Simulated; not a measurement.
## Ga2O3 (R-3c): V_Ga-H, q = +1

One charge state (+1) of a complex in Ga2O3 (R-3c), run in a cell of 80 host atoms with 1 Ga taken out and 1 H put in.

Method: plane-wave PAW DFT, PBEsol; relaxation and single points of a defect supercell at fixed charge in a uniform background.

## 1. The structure

The cell holds 80 atoms: 31 Ga, 48 O and 1 H. Its edges and angles: a = 10.665 Å, b = 10.665 Å, c = 10.665 Å, α = 55.9°, β = 55.9°, γ = 55.9°. It derives from Ga2O3 (space group R-3c). Nearest the centre at fractional (0.572, 0.572, 0.572): H80 at 0.93 Å, O57 at 1.93 Å, O35 at 1.93 Å, O66 at 1.93 Å, O68 at 2.08 Å, O39 at 2.08 Å, O60 at 2.08 Å, Ga73 at 2.84 Å. The cell carries charge +1.

Coordinates:

```xyz
80
Lattice="5.0010 2.8873 8.9658 -5.0010 2.8873 8.9658 0.0000 -5.7747 8.9658" Properties=species:S:1:pos:R:3 pbc="T T T"
Ga    0.0000    0.0000   11.5084
Ga    0.0000    0.0000    8.6647
Ga    0.0000    0.0000    1.9403
Ga    0.0000    0.0000    4.7840
O     0.7571    1.5760    5.6036
O     0.9863   -1.4437    5.6036
O    -1.7434   -0.1323    5.6036
O    -0.7571   -1.5760    7.8451
O     1.7434    0.1323    7.8451
O    -0.9863    1.4437    7.8451
Ga    0.0000   -2.8873   15.9913
Ga    0.0000   -2.8873   13.1476
Ga    0.0000   -2.8873    6.4232
Ga    0.0000   -2.8873    9.2670
O     0.7571   -1.3114   10.0866
O     0.9863   -4.3310   10.0866
O    -1.7434   -3.0197   10.0866
O    -0.7571   -4.4633   12.3280
O     1.7434   -2.7550   12.3280
O    -0.9863   -1.4437   12.3280
Ga   -2.5005    1.4437   15.9913
Ga   -2.5005    1.4437   13.1476
Ga   -2.5005    1.4437    6.4232
Ga   -2.5005    1.4437    9.2670
O    -1.7434    3.0197   10.0866
O    -1.5142    0.0000   10.0866
O    -4.2439    1.3114   10.0866
O    -3.2576   -0.1323   12.3280
O    -0.7571    1.5760   12.3280
O    -3.4868    2.8873   12.3280
Ga   -2.5005   -1.4437   20.4742
Ga   -2.5005   -1.4437   17.6305
Ga   -2.5005   -1.4437   10.9061
Ga   -2.5005   -1.4437   13.7499
O    -1.7434    0.1323   14.5695
O    -1.5142   -2.8873   14.5695
O    -4.2439   -1.5760   14.5695
O    -3.2576   -3.0197   16.8109
O    -0.7571   -1.3114   16.8109
O    -3.4868    0.0000   16.8109
Ga    2.5005    1.4437   15.9913
Ga    2.5005    1.4437   13.1476
Ga    2.5005    1.4437    6.4232
Ga    2.5005    1.4437    9.2670
O     3.2576    3.0197   10.0866
O     3.4868    0.0000   10.0866
O     0.7571    1.3114   10.0866
O     1.7434   -0.1323   12.3280
O     4.2439    1.5760   12.3280
O     1.5142    2.8873   12.3280
Ga    2.5005   -1.4437   20.4742
Ga    2.5005   -1.4437   17.6305
Ga    2.5005   -1.4437   10.9061
Ga    2.5005   -1.4437   13.7499
O     3.2576    0.1323   14.5695
O     3.4868   -2.8873   14.5695
O     0.7571   -1.5760   14.5695
O     1.7434   -3.0197   16.8109
O     4.2439   -1.3114   16.8109
O     1.5142    0.0000   16.8109
Ga    0.0000    2.8873   20.4742
Ga    0.0000    2.8873   17.6305
Ga    0.0000    2.8873   10.9061
Ga    0.0000    2.8873   13.7499
O     0.7571    4.4633   14.5695
O     0.9863    1.4437   14.5695
O    -1.7434    2.7550   14.5695
O    -0.7571    1.3114   16.8109
O     1.7434    3.0197   16.8109
O    -0.9863    4.3310   16.8109
Ga    0.0000    0.0000   24.9572
Ga    0.0000    0.0000   22.1134
Ga    0.0000    0.0000   18.2328
O     0.7571    1.5760   19.0524
O     0.9863   -1.4437   19.0524
O    -1.7434   -0.1323   19.0524
O    -0.7571   -1.5760   21.2938
O     1.7434    0.1323   21.2938
O    -0.9863    1.4437   21.2938
H    -0.8395    0.0629   14.9952
```

The host's dielectric constants go in as inputs: (4.48, 4.48, 4.34) for the electrons alone, (13.08, 13.08, 18.82) with the ions, from a response run on this crystal (DFPT, PBEsol) at that run's own cell.

The cell's shortest repeat is 10.0 Å.

The total moment is held at 1 μB.

## 2. Relaxing the atoms, PBEsol

Each atom starts 0.05 Å or so off its site in a random direction. Forces are taken at one point at (¼, ¼, ¼). The cell holds 1 electron fewer than the neutral one, with a uniform background that keeps it neutral on the whole. The electron count is odd, so at least one spin is unpaired; this run locks the moment at 1 μB.

Contents of qp1_M1.relax/input.yaml:

```yaml
crystal:
  lattice:
    - [2.50051634, 1.4436738, 4.48291352]
    - [-2.50051634, 1.4436738, 4.48291352]
    - [0.0, -2.88734754, 4.48291354]
  atoms:
    - { symbol: Ga, position: [0.85572467, 0.85572467, 0.85572467] }
    - { symbol: Ga, position: [0.64427533, 0.64427533, 0.64427533] }
    - { symbol: Ga, position: [0.14427533, 0.14427533, 0.14427533] }
    - { symbol: Ga, position: [0.35572467, 0.35572467, 0.35572467] }
    - { symbol: O, position: [0.75, 0.4472156, 0.0527844] }
    - { symbol: O, position: [0.4472156, 0.0527844, 0.75] }
    - { symbol: O, position: [0.0527844, 0.75, 0.4472156] }
    - { symbol: O, position: [0.25, 0.5527844, 0.9472156] }
    - { symbol: O, position: [0.9472156, 0.25, 0.5527844] }
    - { symbol: O, position: [0.5527844, 0.9472156, 0.25] }
  supercell: [2, 2, 2]
  defects:
    - { vacancy: 72 }
    - { interstitial: { symbol: H, position: [0.477196, 0.645057, 0.550226] } }
total_charge: 1
basis:
  ecutwfc: 420
  xc_grid: 2
hamiltonian:
  xc: pbesol
  pseudopotentials: { kind: paw, paw: { folder: soft_1 }, xc_functional: pbe }
kpoints:
  mp_grid: { grid: [1, 1, 1], shift: [0.25, 0.25, 0.25] }
magnetization:
  spin_polarized: true
  initial_magnetization: 1
  spin_locking: { lock_magnetization: hard }
scf:
  occupations: { method: fixed }
  max_iter: 80
output:
  forces: true
  charged_corrections:
    epsilon: [4.48, 4.48, 4.34]
    static_epsilon: [13.08, 13.08, 18.82]
    defect_position: [0.572138, 0.572138, 0.572138]
relax:
  f_tol: 0.02
  max_steps: 80
  random_displacement: { amplitude: 0.05, seed: 125 }
checkpoint:
  write: "../qp1_M1.relax.run"
  compress: false
  write_wavefunctions: true
  write_every: 100000
```

On the command line:

```bash
dft run input.yaml --threads 4 --pin off --max-ram 15073MiB --backend cpu --events-out ev --progress --plain --runs-dir out
```

Numbers of over 12 decimals in the logs are rounded to 6 here.

What it wrote:

```text
[... repeated set-up lines and file paths are left out, and long positions are rounded to six places ...]
Engine: dft, aarch64-unknown-linux-gnu
Pseudopotentials: kind: paw
Pseudopotential: Ga, paw, valence charge 13, recommended cutoff 420 eV (normal), soft_1/Ga.paw
Pseudopotential: O, paw, valence charge 6, recommended cutoff 420 eV (normal), soft_1/O.paw
Pseudopotential: H, paw, valence charge 1, recommended cutoff 420 eV (normal), soft_1/H.paw
Functional definition: PBEsol
  exchange = pbesol_x
  correlation = pbesol_c
Crystal: 80 atoms, lattice volume = 776.784 Å³
Basis set: ecut = 420 eV, 15215 PW (Γ), exchange–correlation on 144×144×144 points (8 copies of the dense FFT grid, shifted against one another)
Bands: 426, of which v1, the nominal top of the filled ones, is band 346 counted from 1 (345 counted from 0)
Symmetry: 1 space group operations
k-points: 1
Non-local potential: Ga, projectors of the file, l = 0: 2, l = 1: 2, l = 2: 3, l = 3: 1
Non-local potential: O, projectors of the file, l = 0: 2, l = 1: 2, l = 2: 1
Non-local potential: H, projectors of the file, l = 0: 2, l = 1: 1
PAW form: soft (Blöchl's): semilocal exchange-correlation on the pseudo side does not see the compensation charge
PAW frozen core: Ga, regenerated for the run's functional, and the local potential with it (the file was generated under x = pbe(κ = 0.804, μ = 0.219515), c = pbe(β = 0.066725))
PAW frozen core: O, regenerated for the run's functional, and the local potential with it (the file was generated under x = pbe(κ = 0.804, μ = 0.219515), c = pbe(β = 0.066725))
PAW one-centre angular grid: Ga, 590 points (default); XC on 64 Gauss nodes
PAW one-centre angular grid: O, 110 points (default); XC on 64 Gauss nodes
PAW one-centre angular grid: H, 110 points (default); XC on 64 Gauss nodes
Initial density: superposition of atomic densities (chi_scale 0.1, normalization cell, long waves kept (reshape's long-wave potential 0.37 eV rms))
Starting moments: Σ|m| = 1 μB on 80 of 80 sites
Initial wavefunctions: pseudopotential atomic-orbital guess
Functional: x = pbesol(κ = 0.804, μ = 0.123457), c = pbesol(β = 0.046)
SCF iter   1: F=—  HF=-143028.393078 eV  |F-HF|=—  |Δ(HF+E_count)|=         —  Δρ=6.79e-2 (↑6.37e-2 ↓6.79e-2)  dr2=7.24e1  dr2_m=4.89e-1  M=1.000 μB ∫|m|=1.054 μB  β_m=0.30  ethr=3.10e-3  ⟨swp⟩=4.0  Hψ=2398  notcnv=0  defer=152
preconditioner: auto → Resta (q_TF=auto, 2.676 Å⁻¹)  ε∞=4.4  [insulator: Δε(μ)=0.133 eV  Ē_g=18.966 eV  n_scr=264 (ndim 8)  ℏωp=35.0 eV  f_vac=0.000  ε∞_Penn≈4.4]
spin=Collinear: Resta preconditioning applied to the charge; magnetization (m = ρ↑ − ρ↓) channel mixes plain (no charge-response kernel on spin).
SCF iter   2: F=—  HF=-143018.173181 eV  |F-HF|=—  |Δ(HF+E_count)|=    1.02e1  Δρ=5.18e-2 (↑4.67e-2 ↓5.18e-2)  dr2=5.35e1  dr2_m=4.09e-1  M=1.000 μB ∫|m|=1.073 μB  β_m=0.43  ethr=3.10e-3  ⟨swp⟩=3.0  Hψ=1576  notcnv=0  defer=157
SCF iter   3: F=—  HF=-143013.727081 eV  |F-HF|=—  |Δ(HF+E_count)|=    4.45e0  Δρ=3.74e-2 (↑3.25e-2 ↓3.74e-2)  dr2=3.06e1  dr2_m=3.18e-1  M=1.000 μB ∫|m|=1.089 μB  β_m=0.46  ethr=3.10e-3  ⟨swp⟩=3.0  Hψ=1621  notcnv=0  defer=157
SCF iter   4: F=—  HF=-143008.146743 eV  |F-HF|=—  |Δ(HF+E_count)|=    5.58e0  Δρ=2.38e-2 (↑1.80e-2 ↓2.38e-2)  dr2=1.73e1  dr2_m=2.15e-1  M=1.000 μB ∫|m|=1.130 μB  β_m=0.49  ethr=3.10e-3  ⟨swp⟩=2.0  Hψ=1394  notcnv=0  defer=157
SCF iter   5: F=—  HF=-143008.655189 eV  |F-HF|=—  |Δ(HF+E_count)|=   5.08e-1  Δρ=3.21e-2 (↑2.23e-2 ↓3.21e-2)  dr2=3.38e1  dr2_m=4.20e-1  M=1.000 μB ∫|m|=1.153 μB  β_m=0.35  ethr=2.51e-3  ⟨swp⟩=3.0  Hψ=1530  notcnv=0  defer=154
SCF iter   6: F=—  HF=-143006.845824 eV  |F-HF|=—  |Δ(HF+E_count)|=    1.81e0  Δρ=1.60e-2 (↑1.16e-2 ↓1.60e-2)  dr2=7.18e0  dr2_m=2.32e-1  M=1.000 μB ∫|m|=1.990 μB  β_m=0.56  ethr=2.51e-3  ⟨swp⟩=2.0  Hψ=1303  notcnv=0  defer=156
SCF iter   7: F=—  HF=-143006.401946 eV  |F-HF|=—  |Δ(HF+E_count)|=   4.44e-1  Δρ=1.09e-2 (↑6.79e-3 ↓1.09e-2)  dr2=2.22e0  dr2_m=1.73e-1  M=1.000 μB ∫|m|=1.688 μB  β_m=0.78  ethr=1.04e-3  ⟨swp⟩=2.0  Hψ=927  notcnv=0  defer=156
SCF iter   8: F=—  HF=-143006.508828 eV  |F-HF|=—  |Δ(HF+E_count)|=   1.07e-1  Δρ=1.30e-2 (↑1.30e-2 ↓1.17e-2)  dr2=6.90e0  dr2_m=8.07e-2  M=1.000 μB ∫|m|=1.563 μB  β_m=0.65  ethr=3.22e-4  ⟨swp⟩=2.0  Hψ=800  notcnv=0  defer=157  recentre
SCF iter   9: F=—  HF=-143006.495388 eV  |F-HF|=—  |Δ(HF+E_count)|=   1.34e-2  Δρ=1.48e-2 (↑8.81e-3 ↓1.48e-2)  dr2=5.84e0  dr2_m=1.05e-1  M=1.000 μB ∫|m|=1.693 μB  β_m=0.47  ethr=3.22e-4  ⟨swp⟩=2.0  Hψ=1081  notcnv=0  defer=157
SCF iter  10: F=—  HF=-143006.494077 eV  |F-HF|=—  |Δ(HF+E_count)|=   1.31e-3  Δρ=1.42e-2 (↑1.26e-2 ↓1.42e-2)  dr2=6.70e0  dr2_m=5.40e-2  M=1.000 μB ∫|m|=1.374 μB  β_m=0.35  ethr=3.22e-4  ⟨swp⟩=2.0  Hψ=887  notcnv=0  defer=157
SCF iter  11: F=—  HF=-143006.335107 eV  |F-HF|=—  |Δ(HF+E_count)|=   1.59e-1  Δρ=7.68e-3 (↑7.13e-3 ↓7.68e-3)  dr2=2.27e0  dr2_m=4.21e-2  M=1.000 μB ∫|m|=1.708 μB  β_m=0.30  ethr=3.22e-4  ⟨swp⟩=2.0  Hψ=829  notcnv=0  defer=157
SCF iter  12: F=—  HF=-143006.260201 eV  |F-HF|=—  |Δ(HF+E_count)|=   7.49e-2  Δρ=4.91e-3 (↑4.91e-3 ↓4.85e-3)  dr2=1.85e-1  dr2_m=1.24e-1  M=1.000 μB ∫|m|=2.175 μB  β_m=0.40  ethr=3.22e-4  ⟨swp⟩=2.0  Hψ=816  notcnv=0  defer=152
SCF iter  13: F=—  HF=-143006.293922 eV  |F-HF|=—  |Δ(HF+E_count)|=   3.37e-2  Δρ=4.64e-3 (↑4.36e-3 ↓4.64e-3)  dr2=2.00e-1  dr2_m=1.07e-1  M=1.000 μB ∫|m|=2.384 μB  β_m=0.25  ethr=2.68e-5  ⟨swp⟩=2.0  Hψ=1305  notcnv=0  defer=157
SCF iter  14: F=—  HF=-143006.329463 eV  |F-HF|=—  |Δ(HF+E_count)|=   3.55e-2  Δρ=4.57e-3 (↑4.57e-3 ↓3.54e-3)  dr2=1.51e-1  dr2_m=8.65e-2  M=1.000 μB ∫|m|=2.528 μB  β_m=0.43  ethr=2.68e-5  ⟨swp⟩=2.0  Hψ=1302  notcnv=0  defer=157
SCF iter  15: F=—  HF=-143006.370890 eV  |F-HF|=—  |Δ(HF+E_count)|=   4.14e-2  Δρ=4.12e-3 (↑2.74e-3 ↓4.12e-3)  dr2=1.46e-1  dr2_m=5.59e-2  M=1.000 μB ∫|m|=2.666 μB  β_m=0.60  ethr=2.19e-5  ⟨swp⟩=3.0  Hψ=1350  notcnv=0  defer=157
SCF iter  16: F=—  HF=-143006.415201 eV  |F-HF|=—  |Δ(HF+E_count)|=   4.43e-2  Δρ=7.59e-3 (↑1.95e-3 ↓7.59e-3)  dr2=7.40e-1  dr2_m=8.93e-2  M=1.000 μB ∫|m|=2.772 μB  β_m=0.25  ethr=2.12e-5  ⟨swp⟩=3.0  Hψ=1351  notcnv=0  defer=157  recentre
SCF iter  17: F=—  HF=-143006.386395 eV  |F-HF|=—  |Δ(HF+E_count)|=   2.88e-2  Δρ=5.04e-3 (↑1.75e-3 ↓5.04e-3)  dr2=2.67e-1  dr2_m=5.17e-2  M=1.000 μB ∫|m|=2.725 μB  β_m=0.14  ethr=2.12e-5  ⟨swp⟩=2.5  Hψ=1347  notcnv=0  defer=157
[...]
SCF iter   4: F=—  HF=-143008.446374 eV  |F-HF|=—  |Δ(HF+E_count)|=   3.73e-4  Δρ=1.65e-4 (↑1.35e-4 ↓1.65e-4)  dr2=2.63e-4  dr2_m=2.05e-5  M=1.000 μB ∫|m|=2.997 μB  β_m=0.36  ethr=2.96e-7  ⟨swp⟩=2.0  Hψ=1303  notcnv=0  defer=151
SCF iter   5: F=—  HF=-143008.446386 eV  |F-HF|=—  |Δ(HF+E_count)|=   1.13e-5  Δρ=7.22e-5 (↑3.22e-5 ↓7.22e-5)  dr2=7.03e-5  dr2_m=7.49e-6  M=1.000 μB ∫|m|=2.997 μB  β_m=0.38  ethr=3.80e-8  ⟨swp⟩=2.0  Hψ=1279  notcnv=0  defer=151
SCF iter   6: F=—  HF=-143008.445569 eV  |F-HF|=—  |Δ(HF+E_count)|=   8.16e-4  Δρ=2.87e-5 (↑2.47e-5 ↓2.87e-5)  dr2=1.52e-5  dr2_m=1.71e-6  M=1.000 μB ∫|m|=2.997 μB  β_m=0.45  ethr=1.02e-8  ⟨swp⟩=2.0  Hψ=703  notcnv=0  defer=151
SCF iter   7: F=—  HF=-143008.445578 eV  |F-HF|=—  |Δ(HF+E_count)|=   8.69e-6  Δρ=3.67e-5 (↑1.01e-5 ↓3.67e-5)  dr2=1.77e-5  dr2_m=1.90e-6  M=1.000 μB ∫|m|=2.997 μB  β_m=0.35  ethr=2.20e-9  ⟨swp⟩=2.0  Hψ=1341  notcnv=0  defer=151
SCF iter   8: F=—  HF=-143008.445577 eV  |F-HF|=—  |Δ(HF+E_count)|=   7.87e-7  Δρ=6.29e-6 (↑4.28e-6 ↓6.29e-6)  dr2=7.41e-7  dr2_m=6.54e-8  M=1.000 μB ∫|m|=2.997 μB  β_m=0.39  ethr=2.20e-9  ⟨swp⟩=2.0  Hψ=742  notcnv=0  defer=151
SCF iter   9: F=—  HF=-143008.445577 eV  |F-HF|=—  |Δ(HF+E_count)|=   3.84e-8  Δρ=2.88e-6 (↑2.88e-6 ↓2.75e-6)  dr2=2.32e-7  dr2_m=1.44e-8  M=1.000 μB ∫|m|=2.997 μB  β_m=0.64  ethr=1.07e-10  ⟨swp⟩=1.5  Hψ=711  notcnv=0  defer=151
SCF iter  10: F=—  HF=-143008.445577 eV  |F-HF|=—  |Δ(HF+E_count)|=   9.74e-8  Δρ=4.07e-6 (↑1.83e-6 ↓4.07e-6)  dr2=2.75e-7  dr2_m=1.87e-8  M=1.000 μB ∫|m|=2.997 μB  β_m=0.51  ethr=1.45e-11  ⟨swp⟩=3.5  Hψ=2249  notcnv=0
SCF iter  11: F=—  HF=-143008.445577 eV  |F-HF|=—  |Δ(HF+E_count)|=   1.18e-8  Δρ=2.48e-6 (↑2.48e-6 ↓1.98e-6)  dr2=1.33e-7  dr2_m=1.28e-8  M=1.000 μB ∫|m|=2.997 μB  β_m=0.40  ethr=3.36e-11  ⟨swp⟩=2.0  Hψ=1335  notcnv=0  defer=151
iter 12 did not close the SCF: its close was put off for a magnetic moment that had not settled (scf_convergence_deferred on its scf_iter line)
SCF iter  12: F=-143008.445577 eV  HF=-143008.445577 eV  |F-HF|=2.90e-8  |Δ(HF+E_count)|=   4.69e-9  Δρ=1.62e-6 (↑1.62e-6 ↓6.55e-7)  dr2=4.03e-8  dr2_m=4.13e-9  M=1.000 μB ∫|m|=2.997 μB  β_m=0.34  ethr=1.45e-11  ⟨swp⟩=3.0  Hψ=1553  notcnv=0
SCF iter  13: F=-143008.445577 eV  HF=-143008.445577 eV  |F-HF|=4.07e-10  |Δ(HF+E_count)|=  5.82e-10  Δρ=4.33e-7 (↑4.33e-7 ↓3.53e-7)  dr2=3.84e-9  dr2_m=2.59e-10  M=1.000 μB ∫|m|=2.997 μB  ethr=5.83e-12  ⟨swp⟩=1.0  Hψ=1561  notcnv=0
SCF 8 converged in 13 iterations: F = -143008.445577 eV  dr2 = 3.84e-9
relax step   8: F+E_penalty+E_count = -143008.44557727 eV  Δ(F+E_penalty+E_count) = -9.576e-4 eV  max|allowed force component| = 1.398e-2 eV/Å  Δτ_max = 0.0085 Å  (13 SCF iters, accepted)
NSCF: frozen V_eff on 1 k-points
the band table was solved once a step of the walk had ended and its energy, with any forces and stress, was formed, with the checks that follow a solve (3250 applications of the Hamiltonian). They found nothing against the state; [...]
SCF converged after 13 iterations
Stability checked in part: among states of this total moment the steps that led to this state did not find it unstable. No probe was made; neither looks for a lower state of another moment (fixed_total_moment; see scf.lower_state_search)
Magnetization: 1.0000 μB (346.0000 up, 345.0000 down)
Absolute magnetization: 3.0044 μB (∫|ρ↑−ρ↓|, with the PAW one-centre terms)
Spin contamination: 0.9694 ħ² per cell (⟨S²⟩ above its minimum at these occupations)
Per-site moments (μB) at R_I (Å): [(-0.000250586, 0.796375), (0.000447402, 0.795153), (-0.000115805, 0.793738), [... 77 left out ...]
Free energy (F): -143008.445577 eV
Harris-Foulkes:  -143008.445577 eV  (|F-HF|=4.07e-10)
Internal energy: -143008.445577 eV  (E = F + TS)
E sigma→0 (E₀):  -143008.445577 eV
Fermi energy:    8.557224 (↑ 8.532699, ↓ 8.557224) eV
--- Per-component energies (eV) ---
  E_band       = -272.323602
  E_kinetic    = 11578.238804
  E_local      = -51935.524309  (includes V_loc(G=0)·N_el)
  E_nonlocal   = -122.406840
  E_hartree    = 30754.364102
  E_xc         = -5298.464400
  E_vxc        = -6049.789916  (∫ρ·V_xc dr)
  E_paw        = -68368.532483  (= ΣΔE_a)
  E_vpaw       = -15251.599677  (= ΣTr[D̂ρ^β])
  E_aug_tail   = 0.030703  (compensation charges beyond the density's cutoff)
  E_ewald      = -59644.597328
  E_core_change = 28.446172  (= ΣΔE_core)
  E_smearing   = -0.000000  (= −TS)
  E_closure    = -0.000000  (closes the sum)
  E_deformation_potential = 18.188099  (in the stress; not in F)
  Σ components = -143008.445577   (vs F -143008.445577, Δ=0.00e0)
--- Forces (eV/Å), atoms counted from 1 ---
  atom   1  Ga    -0.00188096     0.00221895     0.00026657
  atom   2  Ga    -0.00116264    -0.00023688    -0.00221953
  [... 8 atoms left out ...]
  atom  11  Ga     0.00235924     0.00272446     0.00098257
  [... 23 atoms left out ...]
  atom  35  O      0.00125367    -0.00138554     0.00529048
  [... 3 atoms left out ...]
  atom  39  O      0.00156783     0.00008521    -0.00282931
  [... 1 atom left out ...]
  atom  41  Ga     0.00116732    -0.00847558     0.00090041
  [... 15 atoms left out ...]
  atom  57  O     -0.00038092     0.00849098     0.00502884
  [... 2 atoms left out ...]
  atom  60  O     -0.00085879    -0.00051814    -0.00010740
  [... 5 atoms left out ...]
  atom  66  O     -0.00887076     0.00681496    -0.00465249
  [... 1 atom left out ...]
  atom  68  O      0.00092087    -0.00006085     0.00843167
  [... 4 atoms left out ...]
  atom  73  Ga    -0.00258910    -0.00283248     0.00405362
  [... 6 atoms left out ...]
  atom  80  H     -0.00100371     0.00153594     0.00297823
  max |Σ_I F_I| component: 3.55e-5 eV/Å
--- Charged-cell corrections in eV (Makov–Payne, q = +1.000 e, ε = [13.080, 13.080, 18.820]) ---
  F (periodic)     = -143008.445577  (uncorrected; the corrections below are reported, never added to it)
  E_corr1          = +0.153049  (monopole, q²α_M/2ε̄L, of the cell on which ε is isotropic)
  F Makov-Payne    = -143008.292528  (F + E_corr1; no measured alignment; for a localised charge, not one spread in a band: unchecked)
  no potential alignment in this run, which stands beside a crystal: run the host's input off dft write-host-input, and read the two finished runs by dft place-levels (neither reads a slab, a wire or a sheet, whose cell leaves a vacuum)
--- Band table (eV) ---
  k-point 0 ↑: bands = ["-10.3312", "-10.0363", "-9.6928", "-9.4758", [... 418 left out ...] "20.3753", "20.3996", "20.5019", "20.5631"]
  k-point 0 ↓: bands = ["-10.3142", "-10.0018", "-9.6844", "-9.4099", [... 418 left out ...] "20.3746", "20.4001", "20.5108", "20.5699"]
--- Relaxed structure (8 steps of the walk, 8 accepted, 0 SCFs on fresh bases) ---
  F+E_penalty+E_count = -143008.44557727 eV   max|allowed force component| = 1.398e-2 eV/Å
  atoms:
    - { symbol: Ga, position: [0.427249, 0.427047, 0.427242] }
    - { symbol: Ga, position: [0.320026, 0.322820, 0.320316] }
    [... 8 atoms left out ...]
    - { symbol: Ga, position: [0.430834, 0.433875, 0.917516] }
    [... 23 atoms left out ...]
    - { symbol: O, position: [0.373487, 0.722282, 0.531014] }
    [... 3 atoms left out ...]
    - { symbol: O, position: [0.474610, 0.629825, 0.789985] }
    [... 1 atom left out ...]
    - { symbol: Ga, position: [0.917997, 0.430299, 0.432560] }
    [... 15 atoms left out ...]
    - { symbol: O, position: [0.521307, 0.366097, 0.733712] }
    [... 2 atoms left out ...]
    - { symbol: O, position: [0.794098, 0.473732, 0.629197] }
    [... 5 atoms left out ...]
    - { symbol: O, position: [0.733491, 0.520490, 0.367712] }
    [... 1 atom left out ...]
    - { symbol: O, position: [0.629258, 0.792584, 0.473043] }
    [... 4 atoms left out ...]
    - { symbol: Ga, position: [0.677184, 0.677825, 0.677028] }
    [... 6 atoms left out ...]
    - { symbol: H, position: [0.468930, 0.621046, 0.542514] }
```

Wall time 8.3 min (4 threads of Arm Neoverse V1, shared host); peak memory 3.9 GiB; 33 min of CPU time.

Relaxation path:

| step | energy less that of the first step (eV) | largest force component (eV/Å) |
| --- | --- | --- |
| 1 | 0.0000 | 1.9686 |
| 2 | -1.3262 | 0.8144 |
| 3 | -1.9875 | 0.2909 |
| 4 | -2.0081 | 0.2961 |
| 5 | -2.0520 | 0.1270 |
| 6 | -2.0539 | 0.1437 |
| 7 | -2.0660 | 0.0375 |
| 8 | -2.0669 | 0.0140 |

The atoms that moved most (Å, from the sites as typed, ahead of the random displacement, the mean shift of all atoms taken out):

| atom | dx | dy | dz | length |
| --- | --- | --- | --- | --- |
| H80 | 0.078 | -0.048 | -0.360 | 0.372 |
| O60 | 0.087 | 0.027 | 0.196 | 0.216 |
| O68 | -0.061 | 0.063 | 0.176 | 0.197 |
| O39 | -0.020 | -0.061 | 0.172 | 0.184 |
| O57 | 0.018 | -0.099 | -0.037 | 0.107 |
| O66 | 0.078 | 0.054 | -0.032 | 0.100 |
| Ga11 | -0.016 | 0.086 | -0.014 | 0.089 |
| Ga41 | -0.062 | -0.048 | -0.026 | 0.083 |

The largest force component ends at 0.0140 eV/Å, within the tolerance of 0.02 eV/Å. The energy fell by 2.07 eV, counted from the randomly displaced start.

Neighbours of the ideal centre at the end:

| atom | distance (Å) |
| --- | --- |
| H80 | 1.070 |
| O35 | 1.923 |
| O66 | 2.024 |
| O57 | 2.034 |
| O39 | 2.244 |
| O68 | 2.262 |
| O60 | 2.278 |
| Ga73 | 2.830 |
| Ga11 | 2.863 |
| Ga41 | 2.869 |

Neighbours of the added atoms: H80: O35 0.99, O57 2.29, O66 2.35 Å.

(Continued in part 2 of 2.)

[Logs are printed without paths, hosts, clocks, repeated set-up lines and the standing remarks that a program may print on its own settings, such as how far it seeks lower states.]

[Hosts, paths, dates, database ids (printed as entryN), source tags and the programs' standing remarks are cut or masked in the printed files.]

[A defect's name tells the site on which it was built; relaxed atoms can leave that site.]

[For some hosts the program warned that the k-mesh of the response run may be too coarse for force constants and the static dielectric constant; such warnings are not shown here.]
